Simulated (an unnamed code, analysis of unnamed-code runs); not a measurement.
**Hyperfine coupling of the H centre (neutral interstitial F) in CaF2 (HSE06 on PBE structures)**

Subject: H centre (neutral interstitial F) in CaF2. Wanted: its hyperfine coupling, in one set-up (HSE06 on PBE structures, 24-site cell, PBE lattice, 420 eV, k: 2x2x2 shifted 0.5 0.5 0.5 then the zone centre alone). The model is a cell of 24 host atoms with 1 F put in. The isotropic coupling follows from the spin density at the nucleus, the nuclear g-factor and the total spin. Exact exchange opens the gap, stiffens bonds and lessens the self-interaction error, at many times the cost.

What was measured. 19F on the interstitial side, contact part, printed as 230 G: 644.6 MHz, by EPR (spin resonance) (quoted in “Geometry and charge distribution of H centres in the fluorite structure”, 1981, S Parker, K S Song, C R A Catlow and A M Stoneham, quoting earlier work (1974)). 19F on the lattice side, contact part, printed as 221 G: 619.4 MHz, by EPR (spin resonance) (quoted in “Geometry and charge distribution of H centres in the fluorite structure”, 1981, S Parker, K S Song, C R A Catlow and A M Stoneham, quoting earlier work (1974)). The calculation is set beside it at the end.

Calculated with the unnamed code; plane-wave PAW DFT, PBE; relaxation of all atoms of a defect supercell.

## Step 1: Starting point

The cell holds 25 atoms: 8 Ca and 17 F. Its edges and angles: a = 7.793 Å, b = 7.793 Å, c = 7.793 Å, α = 60.0°, β = 60.0°, γ = 60.0°. It derives from CaF2 (space group Fm-3m). Nearest the centre at fractional (0.333, 0.502, 0.333): F25 at 0.81 Å, F3 at 1.16 Å, Ca22 at 2.25 Å, Ca10 at 2.25 Å, Ca19 at 2.25 Å, F11 at 2.38 Å, F20 at 2.38 Å, F8 at 2.38 Å.

The host's primitive cell comes from a first run (plane-wave PAW DFT, PBE; relaxation of the host's cell and atoms): vectors of 3.896, 3.896 and 3.896 Å. That is 13.94 Å³ an atom, 2.7 % over the diffraction cell's volume. The supercell is built on it.

## Step 2: Relaxation, charge 0

Every later number rests on the structure around the defect, so the atoms are relaxed at the host's lattice first.

Input file relax/input.yaml:

```yaml
relax:
  f_tol: 0.02
  max_steps: 80
  escape_saddle: false
crystal:
  lattice:
    - [0.0, 5.51043522, 5.51043522]
    - [5.51043522, 0.0, 5.51043522]
    - [5.51043522, 5.51043522, 0.0]
  atoms:
    - { symbol: Ca, position: [0.0, 0.0, 0.0] }
    - { symbol: F, position: [0.125, 0.125, 0.125] }
    - { symbol: F, position: [0.393337934, 0.319986197, 0.393337934] }
    - { symbol: Ca, position: [0.0, 0.0, 0.5] }
    - { symbol: F, position: [0.125, 0.125, 0.625] }
    - { symbol: F, position: [0.375, 0.375, 0.875] }
    - { symbol: Ca, position: [0.0, 0.5, 0.0] }
    - { symbol: F, position: [0.125, 0.625, 0.125] }
    - { symbol: F, position: [0.375, 0.875, 0.375] }
    - { symbol: Ca, position: [0.0, 0.5, 0.5] }
    - { symbol: F, position: [0.125, 0.625, 0.625] }
    - { symbol: F, position: [0.375, 0.875, 0.875] }
    - { symbol: Ca, position: [0.5, 0.0, 0.0] }
    - { symbol: F, position: [0.625, 0.125, 0.125] }
    - { symbol: F, position: [0.875, 0.375, 0.375] }
    - { symbol: Ca, position: [0.5, 0.0, 0.5] }
    - { symbol: F, position: [0.625, 0.125, 0.625] }
    - { symbol: F, position: [0.875, 0.375, 0.875] }
    - { symbol: Ca, position: [0.5, 0.5, 0.0] }
    - { symbol: F, position: [0.625, 0.625, 0.125] }
    - { symbol: F, position: [0.875, 0.875, 0.375] }
    - { symbol: Ca, position: [0.5, 0.5, 0.5] }
    - { symbol: F, position: [0.625, 0.625, 0.625] }
    - { symbol: F, position: [0.875, 0.875, 0.875] }
    - { symbol: F, position: [0.290438, 0.628687, 0.290438] }
basis:
  ecutwfc: 420
  xc_grid: 2
hamiltonian:
  xc: pbe
kpoints:
  mp_grid: { grid: [2, 2, 2], shift: [0.5, 0.5, 0.5] }
magnetization:
  spin_polarized: true
  initial_magnetization: 1
  spin_locking: { lock_magnetization: hard }
scf:
  occupations: { method: fermi_dirac, width: 0.01 }
  max_iter: 120
output:
  forces: true
checkpoint:
  write: "../relax.run"
  compress: false
  write_wavefunctions: true
  write_every: 100000
```

Launch:

```console
$ dft run input.yaml --threads 2 --pin off --max-ram 3768MiB --backend cpu --events-out ev --progress --plain --runs-dir out
```

Numbers of over 12 decimals in the logs are rounded to 6 here.

What it wrote:

```text
[... repeated set-up lines and file paths are left out, and long positions are rounded to six places ...]
Warning: the atoms were moved onto the symmetric positions of the space group found under crystal.symmetry.tolerance 1.0e-5 (fractional; [...]
Warning: crystal.symmetry: narrowed to the stabiliser of the k-point mesh — unitary ops 6 → 2; [...]
Engine: dft, aarch64-unknown-linux-gnu
Pseudopotentials: kind: paw
Pseudopotential: Ca, paw, valence charge 10, recommended cutoff 420 eV (normal), Ca.paw
Pseudopotential: F, paw, valence charge 7, recommended cutoff 420 eV (normal), F.paw
Functional definition: PBE
  parameter kappa = 0.804
  parameter beta = 0.066725
  exchange = pbe_x(kappa = kappa, mu = beta*pi^2/3)
  correlation = pbe_c(beta = beta)
Crystal: 25 atoms, lattice volume = 334.648 Å³
Basis set: ecut = 420 eV, 6567 PW (Γ), exchange–correlation on 108×108×108 points (8 copies of the dense FFT grid, shifted against one another)
Bands: 125, of which v1, the nominal top of the filled ones, is band 100 counted from 1 (99 counted from 0)
Symmetry: 2 space group operations
k-points: 3 of 8 (time reversal used)
Non-local potential: Ca, projectors of the file, l = 0: 3, l = 1: 2, l = 2: 2
Non-local potential: F, projectors of the file, l = 0: 2, l = 1: 2, l = 2: 1
PAW form: soft (Blöchl's): semilocal exchange-correlation on the pseudo side does not see the compensation charge
PAW one-centre angular grid: Ca, 110 points (default); XC on 64 Gauss nodes
PAW one-centre angular grid: F, 110 points (default); XC on 64 Gauss nodes
Initial density: superposition of atomic densities (chi_scale 0.1, normalization cell, long waves kept (reshape's long-wave potential 0.15 eV rms))
Starting moments: Σ|m| = 1 μB on 25 of 25 sites
Initial wavefunctions: pseudopotential atomic-orbital guess
Functional: x = pbe(κ = 0.804, μ = 0.219515), c = pbe(β = 0.066725)
SCF iter   1: F=—  HF=-28348.951041 eV  |F-HF|=—  |Δ(HF+E_count)|=         —  Δρ=9.04e-2 (↑7.89e-2 ↓9.04e-2)  dr2=9.84e1  dr2_m=9.51e-1  M=1.000 μB ∫|m|=1.067 μB  β_m=0.30  ethr=3.10e-3  ⟨swp⟩=9.7  Hψ=4110  notcnv=0  defer=10
preconditioner: auto → Resta (q_TF=auto, 2.502 Å⁻¹)  ε∞=4.2  [insulator: Δε(μ)=0.827 eV  Ē_g=15.250 eV  σ=0.010 eV  W_gap=1.00  n_scr=88 (ndim 8)  ℏωp=27.5 eV  f_vac=0.000  D(μ)=0.00/eV (n_scr^D=0)  ε∞_Penn≈4.2]
spin=Collinear: Resta preconditioning applied to the charge; magnetization (m = ρ↑ − ρ↓) channel mixes plain (no charge-response kernel on spin).
SCF iter   2: F=—  HF=-28328.069381 eV  |F-HF|=—  |Δ(HF+E_count)|=    2.09e1  Δρ=3.51e-2 (↑2.81e-2 ↓3.51e-2)  dr2=1.57e1  dr2_m=6.41e-1  M=1.000 μB ∫|m|=1.069 μB  β_m=0.37  ethr=3.10e-3  ⟨swp⟩=4.0  Hψ=1581  notcnv=0  defer=114
SCF iter   3: F=—  HF=-28323.758811 eV  |F-HF|=—  |Δ(HF+E_count)|=    4.31e0  Δρ=1.97e-2 (↑1.50e-2 ↓1.97e-2)  dr2=4.88e0  dr2_m=2.41e-1  M=1.000 μB ∫|m|=1.065 μB  β_m=0.56  ethr=3.10e-3  ⟨swp⟩=4.7  Hψ=1572  notcnv=0  defer=116
SCF iter   4: F=—  HF=-28322.342568 eV  |F-HF|=—  |Δ(HF+E_count)|=    1.42e0  Δρ=1.96e-2 (↑7.85e-3 ↓1.96e-2)  dr2=1.73e0  dr2_m=1.69e-1  M=1.000 μB ∫|m|=1.072 μB  β_m=0.49  ethr=2.45e-3  ⟨swp⟩=5.7  Hψ=1613  notcnv=0  defer=118
SCF iter   5: F=—  HF=-28322.118532 eV  |F-HF|=—  |Δ(HF+E_count)|=   2.24e-1  Δρ=4.40e-3 (↑3.91e-3 ↓4.40e-3)  dr2=1.66e-1  dr2_m=3.09e-3  M=1.000 μB ∫|m|=1.072 μB  β_m=0.68  ethr=8.69e-4  ⟨swp⟩=4.0  Hψ=1488  notcnv=0  defer=117
SCF iter   6: F=—  HF=-28322.172536 eV  |F-HF|=—  |Δ(HF+E_count)|=   5.40e-2  Δρ=2.36e-3 (↑1.93e-3 ↓2.36e-3)  dr2=5.13e-2  dr2_m=4.20e-4  M=1.000 μB ∫|m|=1.074 μB  β_m=0.60  ethr=8.35e-5  ⟨swp⟩=4.8  Hψ=1310  notcnv=0  defer=117
SCF iter   7: F=—  HF=-28322.176527 eV  |F-HF|=—  |Δ(HF+E_count)|=   3.99e-3  Δρ=9.43e-4 (↑5.60e-4 ↓9.43e-4)  dr2=5.89e-3  dr2_m=6.09e-4  M=1.000 μB ∫|m|=1.072 μB  β_m=0.76  ethr=2.58e-5  ⟨swp⟩=4.3  Hψ=1426  notcnv=0  defer=117
SCF iter   8: F=—  HF=-28322.186349 eV  |F-HF|=—  |Δ(HF+E_count)|=   9.82e-3  Δρ=4.36e-4 (↑3.58e-4 ↓4.36e-4)  dr2=1.68e-3  dr2_m=2.25e-5  M=1.000 μB ∫|m|=1.072 μB  β_m=0.75  ethr=2.96e-6  ⟨swp⟩=4.8  Hψ=1386  notcnv=0  defer=117
SCF iter   9: F=—  HF=-28322.188009 eV  |F-HF|=—  |Δ(HF+E_count)|=   1.66e-3  Δρ=1.77e-4 (↑1.71e-4 ↓1.77e-4)  dr2=3.05e-4  dr2_m=4.18e-6  M=1.000 μB ∫|m|=1.072 μB  β_m=0.68  ethr=8.42e-7  ⟨swp⟩=3.5  Hψ=1218  notcnv=0  defer=117
SCF iter  10: F=—  HF=-28322.188160 eV  |F-HF|=—  |Δ(HF+E_count)|=   1.52e-4  Δρ=1.85e-4 (↑4.84e-5 ↓1.85e-4)  dr2=6.50e-5  dr2_m=2.86e-5  M=1.000 μB ∫|m|=1.072 μB  β_m=0.84  ethr=1.53e-7  ⟨swp⟩=2.0  Hψ=1248  notcnv=0  defer=117
SCF iter  11: F=—  HF=-28322.188247 eV  |F-HF|=—  |Δ(HF+E_count)|=   8.65e-5  Δρ=7.97e-5 (↑4.11e-5 ↓7.97e-5)  dr2=2.44e-5  dr2_m=3.22e-6  M=1.000 μB ∫|m|=1.072 μB  β_m=0.72  ethr=3.26e-8  ⟨swp⟩=2.0  Hψ=1116  notcnv=0  defer=117
SCF iter  12: F=—  HF=-28322.188256 eV  |F-HF|=—  |Δ(HF+E_count)|=   9.42e-6  Δρ=3.51e-5 (↑1.98e-5 ↓3.51e-5)  dr2=5.26e-6  dr2_m=5.51e-7  M=1.000 μB ∫|m|=1.072 μB  β_m=0.64  ethr=5.03e-9  ⟨swp⟩=4.0  Hψ=2064  notcnv=0
SCF iter  13: F=-28322.188257 eV  HF=-28322.188257 eV  |F-HF|=7.22e-8  |Δ(HF+E_count)|=   8.98e-7  Δρ=3.65e-6 (↑2.61e-6 ↓3.65e-6)  dr2=9.32e-8  dr2_m=7.09e-9  M=1.000 μB ∫|m|=1.072 μB  ethr=2.64e-9  ⟨swp⟩=3.0  Hψ=1674  notcnv=0
SCF 1 converged in 13 iterations: F = -28322.188257 eV  dr2 = 9.32e-8
  greatest PAW one-centre occupation: 0.995 electrons in one spin orbital (limit 2), on the Ca atom at site 15 (counted from 0), in its partial waves of l = 0
relax step   1: F+E_penalty+E_count = -28322.18825732 eV  Δ(F+E_penalty+E_count) = +0.000e0 eV  max|allowed force component| = 1.317e0 eV/Å  Δτ_max = 0.0000 Å  (13 SCF iters, dr2 threshold 1.00e-5 eV, accepted)
[... the SCF cycles and remarks between the steps are left out from here to the last step ...]
relax step   2: F+E_penalty+E_count = -28322.68454466 eV  Δ(F+E_penalty+E_count) = -4.963e-1 eV  max|allowed force component| = 6.040e-1 eV/Å  Δτ_max = 0.1631 Å  (8 SCF iters, dr2 threshold 1.00e-4 eV, accepted)
relax step   3: F+E_penalty+E_count = -28322.88302702 eV  Δ(F+E_penalty+E_count) = -1.985e-1 eV  max|allowed force component| = 3.913e-1 eV/Å  Δτ_max = 0.2000 Å  (9 SCF iters, dr2 threshold 2.28e-5 eV, accepted)
relax step   4: F+E_penalty+E_count = -28322.95959604 eV  Δ(F+E_penalty+E_count) = -7.657e-2 eV  max|allowed force component| = 1.083e-1 eV/Å  Δτ_max = 0.1608 Å  (8 SCF iters, dr2 threshold 3.22e-5 eV, accepted)
relax step   5: F+E_penalty+E_count = -28322.97138729 eV  Δ(F+E_penalty+E_count) = -1.179e-2 eV  max|allowed force component| = 4.195e-2 eV/Å  Δτ_max = 0.0339 Å  (8 SCF iters, dr2 threshold 8.98e-7 eV, accepted)
relax step   6: F+E_penalty+E_count = -28322.97288465 eV  Δ(F+E_penalty+E_count) = -1.497e-3 eV  max|allowed force component| = 3.876e-2 eV/Å  Δτ_max = 0.0309 Å  (9 SCF iters, accepted)
SCF iter   1: F=—  HF=-28322.975452 eV  |F-HF|=—  |Δ(HF+E_count)|=         —  Δρ=1.67e-3 (↑5.66e-4 ↓1.67e-3)  dr2=8.63e-3  dr2_m=2.12e-3  M=1.000 μB ∫|m|=1.075 μB  β_m=0.30  ethr=2.91e-5  ⟨swp⟩=6.0  Hψ=1861  notcnv=0  defer=114
SCF iter   2: F=—  HF=-28322.974839 eV  |F-HF|=—  |Δ(HF+E_count)|=   6.12e-4  Δρ=9.57e-4 (↑4.22e-4 ↓9.57e-4)  dr2=2.14e-3  dr2_m=7.58e-4  M=1.000 μB ∫|m|=1.075 μB  β_m=0.42  ethr=4.34e-6  ⟨swp⟩=2.0  Hψ=1000  notcnv=0  defer=114
SCF iter   3: F=—  HF=-28322.974969 eV  |F-HF|=—  |Δ(HF+E_count)|=   1.30e-4  Δρ=4.66e-4 (↑1.61e-4 ↓4.66e-4)  dr2=5.83e-4  dr2_m=1.79e-4  M=1.000 μB ∫|m|=1.075 μB  β_m=0.46  ethr=1.07e-6  ⟨swp⟩=2.0  Hψ=1107  notcnv=0  defer=114
SCF iter   4: F=—  HF=-28322.975006 eV  |F-HF|=—  |Δ(HF+E_count)|=   3.70e-5  Δρ=1.30e-4 (↑6.02e-5 ↓1.30e-4)  dr2=6.29e-5  dr2_m=1.00e-5  M=1.000 μB ∫|m|=1.075 μB  β_m=0.45  ethr=2.93e-7  ⟨swp⟩=2.0  Hψ=1154  notcnv=0  defer=114
SCF iter   5: F=—  HF=-28322.974792 eV  |F-HF|=—  |Δ(HF+E_count)|=   2.15e-4  Δρ=4.96e-5 (↑3.06e-5 ↓4.96e-5)  dr2=9.26e-6  dr2_m=1.43e-6  M=1.000 μB ∫|m|=1.075 μB  β_m=0.54  ethr=3.16e-8  ⟨swp⟩=2.0  Hψ=1185  notcnv=0  defer=114
SCF iter   6: F=—  HF=-28322.974792 eV  |F-HF|=—  |Δ(HF+E_count)|=   7.41e-7  Δρ=2.09e-5 (↑1.18e-5 ↓2.09e-5)  dr2=1.35e-6  dr2_m=3.06e-7  M=1.000 μB ∫|m|=1.075 μB  β_m=0.63  ethr=4.66e-9  ⟨swp⟩=2.0  Hψ=1182  notcnv=0  defer=114
SCF iter   7: F=—  HF=-28322.974793 eV  |F-HF|=—  |Δ(HF+E_count)|=   4.97e-7  Δρ=1.15e-5 (↑4.98e-6 ↓1.15e-5)  dr2=4.80e-7  dr2_m=8.42e-8  M=1.000 μB ∫|m|=1.075 μB  β_m=0.62  ethr=6.80e-10  ⟨swp⟩=2.0  Hψ=1154  notcnv=0  defer=114
SCF iter   8: F=-28322.974793 eV  HF=-28322.974793 eV  |F-HF|=7.13e-9  |Δ(HF+E_count)|=   6.35e-8  Δρ=1.62e-6 (↑1.45e-6 ↓1.62e-6)  dr2=1.57e-8  dr2_m=1.16e-9  M=1.000 μB ∫|m|=1.075 μB  ethr=5.03e-11  ⟨swp⟩=2.0  Hψ=2510  notcnv=0
SCF 7 converged in 8 iterations: F = -28322.974793 eV  dr2 = 1.57e-8
relax step   7: F+E_penalty+E_count = -28322.97479304 eV  Δ(F+E_penalty+E_count) = -1.908e-3 eV  max|allowed force component| = 1.053e-2 eV/Å  Δτ_max = 0.0135 Å  (8 SCF iters, accepted)
NSCF: frozen V_eff on 3 k-points
the band table was solved once a step of the walk had ended and its energy, with any forces and stress, was formed, with the checks that follow a solve (3534 applications of the Hamiltonian). They found nothing against the state; [...]
SCF converged after 8 iterations
Stability checked in part: among states of this total moment the steps that led to this state did not find it unstable. No probe was made; neither looks for a lower state of another moment (fixed_total_moment; see scf.lower_state_search)
Magnetization: 1.0000 μB (100.0000 up, 99.0000 down)
Absolute magnetization: 1.0771 μB (∫|ρ↑−ρ↓|, with the PAW one-centre terms)
Spin contamination: 0.0019 ħ² per cell (⟨S²⟩ above its minimum at these occupations)
Per-site moments (μB) at R_I (Å): [(-0.000372562, 0.963009), (0.055923, 0.974219), (0.276383, 0.857387), [... 22 left out ...]
Free energy (F): -28322.974793 eV
Harris-Foulkes:  -28322.974793 eV  (|F-HF|=7.13e-9)
Internal energy: -28322.974793 eV  (E = F + TS)
E sigma→0 (E₀):  -28322.974793 eV
Fermi energy:    3.531538 (↑ 7.102430, ↓ 3.531537) eV
--- Per-component energies (eV) ---
  E_band       = -1533.511529
  E_kinetic    = 5750.142380
  E_local      = -14815.707735  (includes V_loc(G=0)·N_el)
  E_nonlocal   = 1755.093066
  E_hartree    = 5271.628648
  E_xc         = -2469.357655
  E_vxc        = -3127.372392  (∫ρ·V_xc dr)
  E_paw        = -10275.571600  (= ΣΔE_a)
  E_vpaw       = -1638.955744  (= ΣTr[D̂ρ^β])
  E_aug_tail   = 0.034764  (compensation charges beyond the density's cutoff)
  E_ewald      = -13539.236661
  E_smearing   = -0.000000  (= −TS)
  E_closure    = -0.000000  (closes the sum)
  Σ components = -28322.974793   (vs F -28322.974793, Δ=0.00e0)
--- Forces (eV/Å), atoms counted from 1 ---
  atom   1  Ca    -0.01038106     0.00184731    -0.01038106
  atom   2  F      0.00442768    -0.00428138     0.00442768
  atom   3  F     -0.00477635     0.00486458    -0.00477635
  atom   4  Ca    -0.00198192     0.01022537    -0.01053287
  atom   5  F     -0.00079987     0.00073222     0.00416627
  atom   6  F     -0.00007280     0.00008201    -0.00020238
  atom   7  Ca    -0.00196773     0.00202883    -0.00196773
  atom   8  F     -0.00174609    -0.00396346    -0.00174609
  atom   9  F      0.00794901    -0.00406369     0.00794901
  atom  10  Ca    -0.00154193     0.00145257    -0.00375273
  atom  11  F      0.00374552     0.00160821    -0.00153003
  atom  12  F      0.00420443    -0.00791379     0.00806050
  atom  13  Ca    -0.01053287     0.01022537    -0.00198192
  atom  14  F      0.00416627     0.00073222    -0.00079987
  atom  15  F     -0.00020238     0.00008201    -0.00007280
  atom  16  Ca    -0.00554725     0.00555756    -0.00554725
  atom  17  F     -0.00065439    -0.00413337    -0.00065439
  atom  18  F     -0.00005234     0.00024082    -0.00005234
  atom  19  Ca    -0.00375273     0.00145257    -0.00154193
  atom  20  F     -0.00153003     0.00160821     0.00374552
  atom  21  F      0.00806050    -0.00791379     0.00420443
  atom  22  Ca    -0.00159129     0.00361919    -0.00159129
  atom  23  F      0.00532001    -0.00521749     0.00532001
  atom  24  F      0.00989376    -0.00981470     0.00989376
  atom  25  F     -0.00067892     0.00098346    -0.00067892
  max |Σ_I F_I| component: 4.28e-5 eV/Å
--- Band table (eV; the first three rows and the last of 6) ---
  k-point 0 ↑: bands = ["-32.9253", "-32.9129", "-32.9105", "-32.8765", [... 117 left out ...] "13.0684", "13.1985", "13.2032", "13.5618"]
  k-point 1 ↑: bands = ["-32.9212", "-32.9157", "-32.9107", "-32.8743", [... 117 left out ...] "13.1317", "13.1583", "13.2293", "13.3169"]
  [... further k-points left out ...]
--- Relaxed structure (7 steps of the walk, 7 accepted, 0 SCFs on fresh bases) ---
  F+E_penalty+E_count = -28322.97479304 eV   max|allowed force component| = 1.053e-2 eV/Å
  atoms:
    - { symbol: Ca, position: [0.002397, -0.009193, 0.002397] }
    - { symbol: F, position: [0.128929, 0.113195, 0.128929] }
    - { symbol: F, position: [0.374333, 0.376951, 0.374333] }
    - { symbol: Ca, position: [0.002398, -0.009185, 0.504410] }
    - { symbol: F, position: [0.133301, 0.125548, 0.620588] }
    - { symbol: F, position: [0.385454, 0.362604, 0.875983] }
    - { symbol: Ca, position: [0.005209, 0.484369, 0.005209] }
    - { symbol: F, position: [0.116923, 0.614418, 0.116923] }
    - { symbol: F, position: [0.381269, 0.872425, 0.381269] }
    - { symbol: Ca, position: [-0.003491, 0.500916, 0.501291] }
    - { symbol: F, position: [0.116952, 0.614399, 0.651740] }
    - { symbol: F, position: [0.381296, 0.872370, 0.865040] }
    - { symbol: Ca, position: [0.504410, -0.009185, 0.002398] }
    - { symbol: F, position: [0.620588, 0.125548, 0.133301] }
    - { symbol: F, position: [0.875983, 0.362604, 0.385454] }
    - { symbol: Ca, position: [0.503546, -0.010612, 0.503546] }
    - { symbol: F, position: [0.620545, 0.125580, 0.620545] }
    - { symbol: F, position: [0.875963, 0.362639, 0.875963] }
    - { symbol: Ca, position: [0.501291, 0.500916, -0.003491] }
    - { symbol: F, position: [0.651740, 0.614399, 0.116952] }
    - { symbol: F, position: [0.865040, 0.872370, 0.381296] }
    - { symbol: Ca, position: [0.501276, 0.500928, 0.501276] }
    - { symbol: F, position: [0.627243, 0.618221, 0.627243] }
    - { symbol: F, position: [0.870713, 0.887834, 0.870713] }
    - { symbol: F, position: [0.265468, 0.703613, 0.265468] }
```

It took 4 min on 2 threads of Arm Neoverse N1, shared host; peak memory 0.9 GiB; 7.9 min of CPU time.

(Continued in part 2 of 2.)

[Logs are printed without paths, hosts, clocks, repeated set-up lines and the standing remarks that a program may print on its own settings, such as how far it seeks lower states.]

[Hosts, paths, dates, database ids (printed as entryN), source tags and the programs' standing remarks are cut or masked in the printed files.]

[For some hosts the program warned that the k-mesh of the response run may be too coarse for force constants and the static dielectric constant; such warnings are not shown here.]
